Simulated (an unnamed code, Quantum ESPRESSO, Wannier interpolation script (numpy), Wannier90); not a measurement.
**ZnAg: intrinsic spin Hall effect**

How well does ZnAg turn a charge current into a spin current?

Program: the unnamed code. Level of theory: PBE, plane waves, spinors with spin–orbit coupling; Wannier interpolation. Results are calculated unless marked as measured.

This is a report of a sequence of runs, with most program output left out.

## 1. Starting point

It takes space group Cm (No. 8, monoclinic). Conventional cell: a = 4.975 Å, b = 2.873 Å, c = 4.418 Å, α = 90.00°, β = 90.38°, γ = 90.00°. Nearest to Zn lie 6 Ag at 2.75 to 2.77 Å and 6 Zn at 2.87 Å. Ag has 6 Zn at 2.75 to 2.77 Å and 6 Ag at 2.87 Å nearest. Farther neighbours are not listed.

Structure file:

```cif
data_structure
_symmetry_space_group_name_H-M 'P 1'
_symmetry_Int_Tables_number 1
_cell_length_a 2.8723
_cell_length_b 2.8723
_cell_length_c 4.4176
_cell_angle_alpha 90.326
_cell_angle_beta 90.326
_cell_angle_gamma 60.010
_cell_volume 31.56
loop_
_atom_site_label
_atom_site_type_symbol
_atom_site_fract_x
_atom_site_fract_y
_atom_site_fract_z
_atom_site_occupancy
Zn1 Zn 0.33332 0.33332 0.25000 1
Ag2 Ag 0.66667 0.66667 0.75000 1
```

The cell is taken from the Materials Project. The cell comes from a database of computed structures and need not be a phase that has been made.

## 2. Self-consistent run

Without spin–orbit coupling the spin Hall conductivity of a non-magnetic crystal vanishes, so the run uses two-component states. It also sets the energy scale for the windows of the Wannier step. A path through the zone is solved too, as a test for the model.

input.yaml

```yaml
crystal:
  lattice:
    - [2.4873260551, -1.4363366924, 0.0]
    - [2.4873260551, 1.4363366924, 0.0]
    - [-0.0290379432, 0.0, 4.4175516368]
  atoms:
    - { symbol: Zn, position: [0.33332127, 0.33332127, 0.24999943] }
    - { symbol: Ag, position: [0.66667473, 0.66667473, 0.75000157] }
kpoints:
  mp_grid: { grid: [8, 8, 5] }
  band_path:
    path:
      - [0.0, 0.0, 0.0]
      - [-0.3333692405, 0.3333692405, 0.0]
      - [-0.6666307595, -0.3333692405, 0.0]
      - [-0.5, -0.5, 0.0]
      - [0.0, 0.0, 0.0]
      - [-0.5, -0.5, 0.5]
    npoints: 15
scf:
  occupations: { method: fermi_dirac, width: 0.05 }
  n_extra_bands: 15
  max_iter: 120
hamiltonian:
  xc: pbe
magnetization:
  noncollinear: true
  spin_orbit: true
output:
  write_bands: true
  eigenvalues: true
checkpoint:
  write: ck
```

On the command line:

```console
dft run input.yaml --threads 2 --pin off --max-ram 6144MiB --backend cpu --events-out ev --progress --plain --runs-dir out
```

Wall time 24 s (2 threads of Arm Neoverse V2, shared host); peak memory 0.57 GiB.

This step gave:

```yaml
fermi_energy: 15.03 eV
```

The run, held to time reversal, converged; its Fermi energy lies at 15.03 eV on this program's zero.

## 3. Overlaps and projections

Hall sums need up to millions of k-points, far too many to solve directly. Wannier functions carry the Hamiltonian from a coarse mesh to any point. States in the frozen window are kept exactly on the mesh, and the wide outer window gives the s and p orbitals states to project on.

Trial orbitals: Zn 4s, Zn 4p, Zn 3d, Ag 5s, Ag 5p and Ag 4d (36 spinor functions). The windows are counted from the Fermi energy of the run before: outer to 39.5 eV above it, frozen to 3.0 eV.

input.yaml, the sections that differ from step 2:

```yaml
kpoints:
  mp_grid: { grid: [8, 8, 5] }
checkpoint:
  read: ck
output:
  wannier:
    kmesh: [6, 6, 3]
    projections:
      - { species: Zn, l: s, shell: 4 }
      - { species: Zn, l: p, shell: 4 }
      - { species: Zn, l: d, shell: 3 }
      - { species: Ag, l: s, shell: 5 }
      - { species: Ag, l: p, shell: 5 }
      - { species: Ag, l: d, shell: 4 }
    seedname: w
    disentanglement: { window: [5.33, 54.58], frozen_window: [5.33, 18.03] }
# crystal, scf, hamiltonian, magnetization: as in step 2
```

It took 63 s on 2 threads; peak memory 0.9 GiB.

The run wrote the overlaps, projections and energies for the next step.

## 4. Berry-phase sums

The spin Berry curvature peaks sharply where spin–orbit coupling splits states near the Fermi energy, so the sum is repeated on finer meshes, and a temperature smooths the occupation step.

A script picks the subspace from the projections, lowers the spread by a short descent, and takes spin and orbital operators from the orthonormalised projections. Pairs of states closer than 0.02 eV are damped in the spin and orbital sums (the key broadening serves the optics alone). Meshes are rounded to multiples of the Wannier mesh, and the results are averaged over the point group, which imposes its zeros and equalities. The tops of the windows are set anew from the energies on the Wannier mesh. 

berry.in

```
seed = w
model = projections
fermi_energy = 15.03491
temperature = 300
threads = 2
electrons = 23
meshes = 12 12 6  30 30 15  42 42 21
reduce_mesh = true
outer_window = 5.33 53.36
frozen_window = 5.33 18.03
subspace_iterations = 15
spread_steps = 150
start = atomic
broadening = 0.1
plane = -0.0 -0.5 -0.5  0 1 0  0 0 1
plane_points = 61
node_window = 0.2
node_mesh = 14
bands_file = bands.tsv
path = 0 0 0  -0.33336924 0.33336924 0  -0.66663076 -0.33336924 -0  -0.5 -0.5 -0  0 0 0  -0.5 -0.5 0.5
check_window = 1.5
```

On the command line:

```console
python berry.py berry.in
```

It took 68 s on 2 threads; peak memory 0.59 GiB.

The model misses the run's bands near the Fermi energy by more than 50 meV r.m.s. or 400 meV, so its sums are not taken as properties.

Read from the output:

```yaml
least_singular_value_of_the_projections: 0.09384
miss_along_the_path_near_the_fermi_energy_r_m_s: 0.06449 eV
miss_along_the_path_near_the_fermi_energy_largest: 0.1419 eV
```

## 5. A variant

One choice of the model is changed to see whether the results hang on it: a narrow outer window.

berry.in

```
seed = w
model = projections
fermi_energy = 15.03491
temperature = 300
threads = 2
electrons = 23
meshes = 12 12 6  30 30 15
reduce_mesh = true
frozen_window = 5.33 18.03
subspace_iterations = 15
spread_steps = 150
start = atomic
broadening = 0.1
outer_window = 5.33 33.00
bands_file = bands.tsv
path = 0 0 0  -0.33336924 0.33336924 0  -0.66663076 -0.33336924 -0  -0.5 -0.5 -0  0 0 0  -0.5 -0.5 0.5
check_window = 1.5
```

On the command line:

```console
python berry.py berry.in
```

Wall time 37 s (2 threads); peak memory 0.59 GiB.

Read from the output:

```
gauge-invariant spread                             : 36.72 Å²
miss along the path near the Fermi energy, r.m.s.  : 0.09176 eV
miss along the path near the Fermi energy, largest : 0.3836 eV
total spread                                       : 62.14 Å²
```

The miss along the path goes from 64 to 92 meV r.m.s. That is beyond the limits, so its sums don't count.

## 6. A variant

One choice of the model is changed to see whether the results hang on it: a long subspace iteration.

berry.in: that of step 5 with these lines changed.

```diff
@@ -8,4 +8,4 @@
 reduce_mesh = true
+outer_window = 5.33 53.36
 frozen_window = 5.33 18.03
-subspace_iterations = 15
 spread_steps = 150
@@ -13,3 +13,3 @@
 broadening = 0.1
-outer_window = 5.33 33.00
+subspace_iterations = 120
 bands_file = bands.tsv
```

On the command line:

```console
python berry.py berry.in
```

The job ended after 66 s (2 threads; peak memory 0.59 GiB; 74 s of CPU time).

This step gave:

```
gauge-invariant spread                             : 22.13 Å²
miss along the path near the Fermi energy, r.m.s.  : 0.06432 eV
miss along the path near the Fermi energy, largest : 0.1440 eV
total spread                                       : 28.58 Å²
```

The miss along the path goes from 64 to 64 meV r.m.s. That is beyond the limits, so its sums don't count.

## 7. What came out

```json
{"Hall conductivities": "none obtained"}
```

What this shows: No Hall value is taken from this chain: the model missed its limits, as told above.

[Logs and program files are shortened in this print: banners, set-up blocks, solver, clock and traceback lines can be left out without a mark of their own.]

[Logs are printed without paths, hosts, clocks, repeated set-up lines and the standing remarks that a program may print on its own settings, such as how far it seeks lower states.]

[Hosts, paths, dates, database ids (printed as entryN), source tags and the programs' standing remarks are cut or masked in the printed files.]

[Where a cell is said to come from a database of computed structures, the database is the Materials Project.]

[Lattice constants of own cells that a recipe calls measured were typed without a cited source.]

[This study's Quantum ESPRESSO runs used version 7.5.]
